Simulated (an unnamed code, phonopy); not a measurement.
## How NaF (Villiaumite, Fm-3m) expands on warming

Aim: the lattice, expansion, heat capacity and bulk modulus of NaF (Villiaumite) as it warms.

Measurements to reproduce:
- volume expansion coefficient 95.1 1e-6/K and heat capacity C_P per formula unit 46.9 J/mol/K near room temperature (given in “High-Throughput Prediction of Finite-Temperature Properties using the Quasi-Harmonic Approximation”, 2016, arXiv:1603.06924)
- volume expansion coefficient 102.6 1e-6/K near room temperature (given in “Descriptors for thermal expansion in solids”, 2017, arXiv:1701.03966)

Program: the unnamed code. Level of theory: DFT PBEsol, scalar-relativistic, plane waves, PAW. Results are calculated unless marked as measured.

Most raw output is cut from this account.

**1. Starting point**

Symmetry: Fm-3m, No. 225, cubic system. The conventional cell has a = 4.640 Å, b = 4.640 Å, c = 4.640 Å, α = 90.00°, β = 90.00°, γ = 90.00°. Na has 6 F at 2.32 Å nearest. Nearest to F lie 6 Na at 2.32 Å. Farther neighbours and most contacts between anions are not listed.

**2. Probe on a coarse mesh**

A cheap single point shows whether the cell is a metal or an insulator and how far it is from rest; that sets the k-mesh and the occupations of what follows.

Contents of input.yaml:

```yaml
crystal:
  lattice:
    - [0.0, 2.32, 2.32]
    - [2.32, 0.0, 2.32]
    - [2.32, 2.32, 0.0]
  atoms:
    - { symbol: Na, position: [0.0, 0.0, 0.0] }
    - { symbol: F, position: [0.5, 0.5, 0.5] }
kpoints:
  mp_grid: { grid: [6, 6, 6] }
hamiltonian:
  xc: pbesol
scf:
  occupations: { method: gaussian, width: 0.1 }
  lower_state_search: "off"
output:
  forces: true
  stress: true
  eigenvalues: true
```

On the command line:

```console
dft run input.yaml --threads 8 --pin off --max-ram 16384MiB --backend cpu --events-out ev --progress --plain --runs-dir out
```

Run time: 0.22 s. Hardware: 8 threads of Arm Neoverse V2, shared host; peak memory 0.25 GiB; 0.67 s of CPU time.

A gap read on the k-mesh alone can miss the band edges.

This step gave:

```yaml
pressure: -0.3382 GPa
gap_on_the_k_mesh: 6.162 eV
volume_per_atom: 12.49 Å³/atom
```

The start is under -0.34 GPa at this level and looks like an insulator or semiconductor on this mesh.

**3. Relaxation**

Phonons are second derivatives about a minimum, so cell and atoms are relaxed first, inside the symmetry of the start.

input.yaml, the sections that differ from step 2:

```yaml
kpoints:
  mp_grid: { grid: [8, 8, 8] }
scf:
  occupations: { method: gaussian, width: 0.02 }
  lower_state_search: "off"
output:
  forces: true
  stress: true
  eigenvalues: true
  write_density: true
  write_potential: true
  elf: true
  volumetric_format: npy
relax:
  adjacent_minimum: "off"
  f_tol: 0.005
  max_steps: 80
  cell: { stress_tol: 0.05 }
# crystal, hamiltonian: as in step 2
```

It took 0.78 s on 8 threads; peak memory 0.29 GiB; 3.3 s of CPU time.

The steps of the relaxation:

```tsv
step	energy less that of the first step (eV)	largest force component (eV/Å)	pressure (GPa)	volume (Å³)
1	0.0000	0.0000	-0.34	24.97
2	-0.0003	0.0000	-0.21	24.91
3	-0.0007	0.0000	0.00	24.82
4*	-0.0004	0.0000	-0.04	24.82
```

Relaxation steps marked * repeat the geometry before them on a plane-wave basis chosen anew for their cell, so energy and pressure can jump there.

The run keeps the 48 symmetry operations that it works with, so distortions that break them were not tested.

```tsv
conventional cell, symmetrised	before	after	change
a (Å)	4.640	4.630	-0.2 %
b (Å)	4.640	4.630	-0.2 %
c (Å)	4.640	4.630	-0.2 %
volume (Å³/atom)	12.49	12.41	-0.6 %
```

Final coordinates:

```
Na F
1.0
     0.00000    2.31510    2.31510
     2.31510    0.00000    2.31510
     2.31510    2.31510    0.00000
Na F
1 1
Direct
  0.00000 0.00000 0.00000
  0.50000 0.50000 0.50000
```

This step gave:

```yaml
pressure: -0.03604 GPa
gap_on_the_k_mesh: 6.195 eV
volume_per_atom: 12.41 Å³/atom
```

Electrostatic potential energy in the ac plane of the conventional cell at fractional y = 0.000, with atoms of Na and F within 0.2 Å of it. With pseudopotentials it is smooth inside the atoms' cores, unlike the true potential.

Values in eV, 14 rows by 14 columns, each cell a mean:
```
-60 -36  -3   5   7 -12 -36 -39 -28   3   6   2 -16 -53
-21  -8   2   6   7   5 -12 -17  -3   8   7   4  -2 -16
  2   3   5   7   8   7   7   7   7   8   7   6   4   2
  6   7   7   7   7   6   5   5   5   6   7   7   7   6
  0   6   7   7   5   2  -3  -5   0   4   6   8   8   3
-32 -17   6   7   3  -8 -36 -45 -21   0   5   7  -3 -28
-41 -32   0   6   2 -21 -60 -61 -45  -5   5   7 -17 -39
-39 -28   3   6   2 -16 -53 -60 -36  -3   5   7 -12 -36
-17  -3   8   7   4  -2 -16 -21  -8   2   6   7   5 -12
  7   7   8   7   6   4   2   2   3   5   7   8   7   7
  5   5   6   7   7   7   6   6   7   7   7   7   6   5
 -5   0   4   6   8   8   3   0   6   7   7   5   2  -3
-45 -21   0   5   7  -3 -28 -32 -17   6   7   3  -8 -36
-61 -45  -5   5   7 -17 -39 -41 -32   0   6   2 -21 -60
```
Columns run along a (4.6 Å; values clipped at the 3rd and 97th percentile), rows up along c (4.6 Å), edges of the conventional cell, whose origin can differ from the input's. Atoms in or near the plane, at fractional coordinates: Na at (0.00, 0.00), Na at (0.50, 0.50), F at (0.50, 0.00), F at (0.00, 0.50).

ELF in the ac plane of the conventional cell at fractional y = 0.000, with atoms of Na and F within 0.2 Å of it. It is the smooth field of the valence electrons, not physical close to the nuclei.

Ten even steps from '_' (0.01) to '@' (0.80), each cell a mean:
```
++##--__**@@@@%%@@@@::..****
**++..__++%%@@@@@@##::__--**
..______::++****++--______..
--::..__________________::::
@@%%++..__..--==::____--##@@
@@@@%%::__++##**##::__++@@@@
**@@@@--..**++--**==__**@@%%
%%@@@@::..****++##--__**@@@@
@@@@##::__--****++..__++%%@@
**++--______....______::++**
__________::::--::..________
==::____--##@@@@%%++..__..--
**##::__++@@@@@@@@%%::__++##
--**==__**@@%%**@@@@--..**++
```
Columns run along a (4.6 Å), rows up along c (4.6 Å), edges of the conventional cell, whose origin can differ from the input's. Atoms in or near the plane, at fractional coordinates: Na at (0.00, 0.00), Na at (0.50, 0.50), F at (0.50, 0.00), F at (0.00, 0.50).

Valence density in the ac plane of the conventional cell at fractional y = 0.000, with atoms of Na and F within 0.2 Å of it. It is the smooth field of the valence electrons, not physical close to the nuclei.

Values in e/Å³, 14 rows by 14 columns, each cell a mean:
```
14  6  0  0  0  2  7  9  4  1  0  0  2 11
 3  1  0  0  0  1  2  2  1  0  0  0  0  2
 0  0  0  0  0  0  0  0  0  0  0  0  0  0
 0  0  0  0  0  0  0  0  0  0  0  0  0  0
 1  1  0  0  0  0  0  1  0  0  0  0  0  1
 5  2  1  0  0  1  6  8  3  0  0  0  1  4
12  5  1  0  0  3 14 18  8  1  0  0  2  9
 9  4  1  0  0  2 11 14  6  0  0  0  2  7
 2  1  0  0  0  0  2  3  1  0  0  0  1  2
 0  0  0  0  0  0  0  0  0  0  0  0  0  0
 0  0  0  0  0  0  0  0  0  0  0  0  0  0
 1  0  0  0  0  0  1  1  1  0  0  0  0  0
 8  3  0  0  0  1  4  5  2  1  0  0  1  6
18  8  1  0  0  2  9 12  5  1  0  0  3 14
```
Columns run along a (4.6 Å), rows up along c (4.6 Å), edges of the conventional cell, whose origin can differ from the input's. Atoms in or near the plane, at fractional coordinates: Na at (0.00, 0.00), Na at (0.50, 0.50), F at (0.50, 0.00), F at (0.00, 0.50).

**4. Relaxing to small residual forces and stress**

The thresholds are tightened for a last relaxation ahead of the phonons, and where mesh or smearing change with them the cell follows.

input.yaml, the sections that differ from step 3:

```yaml
crystal:
  lattice:
    - [0.0, 2.3151008829, 2.3151008829]
    - [2.3151008829, 0.0, 2.3151008829]
    - [2.3151008829, 2.3151008829, 0.0]
  atoms:
    - { symbol: Na, position: [0.0, 0.0, 0.0] }
    - { symbol: F, position: [0.5, 0.5, 0.5] }
scf:
  occupations: { method: fixed }
  lower_state_search: "off"
relax:
  adjacent_minimum: "off"
  f_tol: 0.001
  max_steps: 60
  cell: { stress_tol: 0.01 }
# kpoints, hamiltonian, output: as in step 3
```

Elapsed: 0.72 s, on 8 threads; peak memory 0.28 GiB; 3.1 s of CPU time.

Little changed from the start: no atom moved by 0.005 Å and no cell edge by 0.1 %.

Numbers from this step:

```yaml
pressure: -0.003584 GPa
gap_on_the_k_mesh: 6.198 eV
volume_per_atom: 12.40 Å³/atom
```

ELF in the ac plane of the conventional cell at fractional y = 0.000, with atoms of Na and F within 0.2 Å of it. It is the smooth field of the valence electrons, not physical close to the nuclei.

Ten even steps from '0' (0.01) to '9' (0.80), each cell a mean:
```
57306998992166
65105899972036
10002566530001
32100000000022
98510134200379
99820576620599
69931653640698
89921665730699
99720366510589
65300011000256
00000223210000
42003799851013
66205999982057
36406986993165
```
Columns run along a (4.6 Å), rows up along c (4.6 Å), edges of the conventional cell, whose origin can differ from the input's. Atoms in or near the plane, at fractional coordinates: Na at (0.00, 0.00), Na at (0.50, 0.50), F at (0.50, 0.00), F at (0.00, 0.50).

Electrostatic potential energy in the ac plane of the conventional cell at fractional y = 0.000, with atoms of Na and F within 0.2 Å of it. With pseudopotentials it is smooth inside the atoms' cores, unlike the true potential.

Values in eV, 14 rows by 14 columns, each cell a mean:
```
-60 -36  -3   5   7 -12 -36 -39 -28   3   6   2 -16 -53
-21  -8   2   6   7   5 -12 -17  -3   8   7   4  -2 -16
  2   3   5   7   8   7   7   7   7   8   7   6   4   2
  6   7   7   7   7   6   5   5   5   6   7   7   7   6
  0   6   7   7   5   2  -3  -5   0   4   6   8   8   3
-32 -17   6   7   3  -8 -36 -45 -22   0   5   7  -3 -28
-41 -32   0   6   2 -21 -60 -61 -45  -5   5   7 -17 -39
-39 -28   3   6   2 -16 -53 -60 -36  -3   5   7 -12 -36
-17  -3   8   7   4  -2 -16 -21  -8   2   6   7   5 -12
  7   7   8   7   6   4   2   2   3   5   7   8   7   7
  5   5   6   7   7   7   6   6   7   7   7   7   6   5
 -5   0   4   6   8   8   3   0   6   7   7   5   2  -3
-45 -22   0   5   7  -3 -28 -32 -17   6   7   3  -8 -36
-61 -45  -5   5   7 -17 -39 -41 -32   0   6   2 -21 -60
```
Columns run along a (4.6 Å; values clipped at the 3rd and 97th percentile), rows up along c (4.6 Å), edges of the conventional cell, whose origin can differ from the input's. Atoms in or near the plane, at fractional coordinates: Na at (0.00, 0.00), Na at (0.50, 0.50), F at (0.50, 0.00), F at (0.00, 0.50).

Valence density in the ac plane of the conventional cell at fractional y = 0.000, with atoms of Na and F within 0.2 Å of it. It is the smooth field of the valence electrons, not physical close to the nuclei.

Ten even steps from '_' (0 e/Å³) to '@' (18 e/Å³), each cell a mean:
```
##--______..--++::______..++
..__________....__________..
____________________________
____________________________
____________________________
::..________--==..________::
**::______..##@@==______..++
++::______..++##--______..--
..__________....__________..
____________________________
____________________________
____________________________
==..________::::..________--
@@==______..++**::______..##
```
Columns run along a (4.6 Å), rows up along c (4.6 Å), edges of the conventional cell, whose origin can differ from the input's. Atoms in or near the plane, at fractional coordinates: Na at (0.00, 0.00), Na at (0.50, 0.50), F at (0.50, 0.00), F at (0.00, 0.50).

The residual pressure is -0.0036 GPa, small enough for phonons.

**5. A new level, relaxed again**

The functional, the potentials or the cutoff change, so the crystal is relaxed again at the new setting.

input.yaml, the sections that differ from step 4:

```yaml
crystal:
  lattice:
    - [0.0, 2.3145906449, 2.3145906449]
    - [2.3145906449, 0.0, 2.3145906449]
    - [2.3145906449, 2.3145906449, 0.0]
  atoms:
    - { symbol: Na, position: [0.0, 0.0, 0.0] }
    - { symbol: F, position: [0.5, 0.5, 0.5] }
output:
  forces: true
  stress: true
  eigenvalues: true
basis:
  ecutwfc: 550.0
# kpoints, hamiltonian, scf, relax: as in step 4
```

Wall time 0.49 s (8 threads); peak memory 0.29 GiB.

Little changed from the start: no atom moved by 0.005 Å and no cell edge by 0.1 %.

Numbers from this step:

```
pressure          : -0.006509 GPa
gap on the k-mesh : 6.197 eV
```

The residual pressure is -0.0065 GPa, small enough for phonons.

**6. The quasi-harmonic study, cutoff 550 eV, k-mesh 8×8×8**

Thermal expansion follows from how the free energy of the vibrations (and of the electrons in a metal) changes with strain, so the program makes strained cells, their phonons and a fit in one run.

input.yaml, the sections that differ from step 5:

```yaml
output:
  eigenvalues: true
phonons:
  method: dfpt
  qmesh: [4, 4, 4]
  temperatures: { t_max: 800.0, t_step: 50 }
  thermal_expansion: {}
# crystal, kpoints, hamiltonian, scf, basis: as in step 5
# relax: removed
```

Elapsed: 3.4 min, on 8 threads; peak memory 0.84 GiB; 24 min of CPU time.

This step gave:

```
pressure                                         : -0.006508 GPa
volume expansion coefficient at 298 K            : 122.0 1e-6/K
C_P at 298 K                                     : 24.26 J/mol-atom/K
entropy at 298 K                                 : 27.46 J/mol-atom/K
isothermal bulk modulus at 298 K                 : 39.98 GPa
Grüneisen parameter at 298 K                     : 1.654
volume at 298 K                                  : 12.89 Å³/atom
principal linear expansion coefficients at 298 K : 40.65, 40.65, 40.65 1e-6/K
```

Strained cells of the study; zero-point energy where phonons were solved; the pressures are stresses at a fixed cutoff and can carry an offset from the finite basis. Expansion cells, by row:

```tsv
cell	|a| (Å)	|b| (Å)	|c| (Å)	V (Å³/atom)	E - E_lowest (meV/atom)	pressure, compression positive (GPa)	gap (eV)	zero-point energy (meV/atom)
1	3.273	3.273	3.273	12.4	0	-0.023	6.197	-
2	3.3	3.3	3.3	12.7	1.063	-1.118	6.074	-
3	3.247	3.247	3.247	12.11	1.083	1.201	6.323	-
4	3.273	3.273	3.273	12.4	0	-0.028	6.196	40.58
5	3.29	3.29	3.29	12.59	0.429	-0.728	6.119	39.61
6	3.305	3.305	3.305	12.76	1.504	-1.316	6.05	38.75
7	3.336	3.336	3.336	13.13	5.819	-2.441	5.91	36.96
8	3.368	3.368	3.368	13.51	12.74	-3.419	5.775	35.2
9	3.4	3.4	3.4	13.89	22.07	-4.263	5.645	33.47
10	3.432	3.432	3.432	14.3	33.63	-4.989	5.519	31.75
11	3.241	3.241	3.241	12.04	1.696	1.524	6.355	-
12	3.257	3.257	3.257	12.22	0.411	0.721	6.275	-
13	3.46	3.46	3.46	14.64	44.96	-5.516	5.417	-
```

Quasi-harmonic; a, b, c are the run's own cell vectors. Expansion, by row:

```tsv
T (K)	a (Å)	b (Å)	c (Å)	alpha (deg)	beta (deg)	gamma (deg)	cell volume (Å³/cell)	alpha_a (1e-6/K)	alpha_b (1e-6/K)	alpha_c (1e-6/K)	alpha_V (1e-6/K)	C_P (J/mol-atom/K)	C_V (J/mol-atom/K)	S (J/mol-atom/K)	B_T (GPa)	B_S (GPa)	Grueneisen	extrapolation	fit error (1e-6/K)
0	3.292	3.292	3.292	60	60	60	25.23	0	0	0	0	0	0	0	46.1	46.1	-	0	0
50	3.292	3.292	3.292	60	60	60	25.24	4.37	4.37	4.37	13.12	3.368	3.365	1.095	46.01	46.05	1.363	0	0.03
100	3.294	3.294	3.294	60	60	60	25.28	18.82	18.82	18.82	56.46	12.57	12.46	6.355	45.28	45.68	1.562	0	0.08
150	3.298	3.298	3.298	60	60	60	25.37	28.29	28.29	28.29	84.87	18.21	17.85	12.64	44.12	45.02	1.603	0	0.12
200	3.304	3.304	3.304	60	60	60	25.49	33.86	33.86	33.86	101.6	21.25	20.57	18.34	42.8	44.21	1.622	0	0.12
250	3.309	3.309	3.309	60	60	60	25.63	37.68	37.68	37.68	113	23.07	22.05	23.29	41.4	43.32	1.638	0	0.07
298.1	3.316	3.316	3.316	60	60	60	25.78	40.65	40.65	40.65	122	24.26	22.89	27.46	39.98	42.39	1.654	0	0.16
300	3.316	3.316	3.316	60	60	60	25.78	40.76	40.76	40.76	122.3	24.3	22.91	27.61	39.93	42.35	1.654	0	0.16
350	3.323	3.323	3.323	60	60	60	25.95	43.58	43.58	43.58	130.7	25.25	23.45	31.43	38.39	41.32	1.672	0	0.35
400	3.33	3.33	3.33	60	60	60	26.12	46.41	46.41	46.41	139.2	26.05	23.81	34.85	36.76	40.22	1.691	0	0.51
450	3.338	3.338	3.338	60	60	60	26.31	49.45	49.45	49.45	148.3	26.81	24.06	37.97	35.05	39.05	1.712	0	0.54
500	3.347	3.347	3.347	60	60	60	26.51	52.88	52.88	52.88	158.6	27.58	24.24	40.83	33.22	37.79	1.735	0	0.34
550	3.356	3.356	3.356	60	60	60	26.73	56.92	56.92	56.92	170.8	28.41	24.38	43.5	31.25	36.42	1.762	0	0.32
600	3.366	3.366	3.366	60	60	60	26.97	61.88	61.88	61.88	185.7	29.37	24.48	46.01	29.11	34.93	1.793	0	1.25
650	3.377	3.377	3.377	60	60	60	27.23	68.26	68.26	68.26	204.8	30.54	24.56	48.41	26.76	33.27	1.829	0	2.36
700	3.389	3.389	3.389	60	60	60	27.53	76.95	76.95	76.95	230.9	32.08	24.62	50.72	24.11	31.41	1.874	0	2.77
750	3.403	3.403	3.403	60	60	60	27.88	89.81	89.81	89.81	269.4	34.3	24.68	53.01	21.05	29.26	1.93	0	0.82
800	3.42	3.42	3.42	60	60	60	28.29	111.6	111.6	111.6	334.9	37.99	24.72	55.33	17.37	26.69	2.005	0	23.89
```

The expansion coefficient by temperature; values in 1e-6/K:

```tsv
temperature (K)	volume	principal 1
0	0	0
50	13.1	4.37
100	56.5	18.8
150	84.9	28.3
200	102	33.9
250	113	37.7
298	122	40.6
300	122	40.8
350	131	43.6
400	139	46.4
450	148	49.5
500	159	52.9
550	171	56.9
600	186	61.9
650	205	68.3
700	231	77.0
750	269	89.8
800	335	112
```

At 298 K the volume expansion is 122 × 10⁻⁶/K and B_T is 40.0 GPa.

**7. Free-energy fit**

This step: DFT PBEsol, scalar-relativistic, plane waves, PAW (phonopy 4.10.0).

This step gave:

```yaml
volume_expansion_coefficient_at_300_k: 121.8 1e-6/K
isothermal_bulk_modulus_at_300_k: 39.96 GPa
c_p_at_300_k: 24.35 J/mol-atom/K
grueneisen_parameter_at_300_k: 1.649
```

Table of energy (each curve on its own zero) by volume; values in meV/atom:

```tsv
volume (Å³/atom)	static	F at 0 K	F at 300 K	F at 800 K
12.402	0	3.96	8.97	22.4
12.588	0.43	3.42	7.39	17.9
12.759	1.5	3.64	6.63	14.4
13.127	5.82	6.16	6.98	8.84
13.505	12.7	11.3	9.76	5.38
13.895	22.1	18.9	14.8	3.73
14.295	33.6	28.8	21.7	3.55
```

Phonopy-qha, vinet fit of F(V) at each temperature. Qha vinet, by row:

```tsv
T (K)	fitted volume (Å³/atom)	alpha_V (1e-6/K)	B_T (GPa)	C_P (J/mol-atom/K)	Grueneisen
100	12.64	53.58	45.31	12.06	1.483
150	12.69	82.76	44.19	18.1	1.565
200	12.75	100.4	42.89	21.27	1.606
250	12.81	112.3	41.47	23.12	1.63
300	12.89	121.8	39.96	24.35	1.649
350	12.97	130.6	38.36	25.29	1.668
400	13.06	139.5	36.66	26.1	1.689
450	13.15	149.2	34.87	26.86	1.712
500	13.26	160.2	32.97	27.64	1.739
550	13.37	173	30.97	28.5	1.769
600	13.49	188.5	28.85	29.48	1.804
650	13.62	207.6	26.6	30.66	1.844
700	13.77	231.9	24.23	32.14	1.892
750	13.94	263.8	21.71	34.1	1.948
```

Volume expansion coefficient against temperature; values in 1e-6/K:

```tsv
temperature (K)	phonopy-qha, Vinet	unnamed code's own study
100	53.6	56.5
150	82.8	84.9
200	100	102
250	112	113
300	122	122
350	131	131
400	140	139
450	149	148
500	160	159
550	173	171
600	188	186
650	208	205
700	232	231
750	264	269
```

The fit gives a volume expansion of 122 × 10⁻⁶/K at 300 K, against 122 at 298 K from the study itself, whose static fit uses more cells.

[end of part 1 of 2]

[Logs are printed without paths, hosts, clocks, repeated set-up lines and the standing remarks that a program may print on its own settings, such as how far it seeks lower states.]

[Hosts, paths, dates, database ids (printed as entryN), source tags and the programs' standing remarks are cut or masked in the printed files.]

[A step with changed settings may run another functional than the one named; its input shows which.]

[Pressures of single members of a volume series are the stress at the run's cutoff; with an incomplete basis they can lie off −dE/dV of the same runs, and they are not shown converged.]
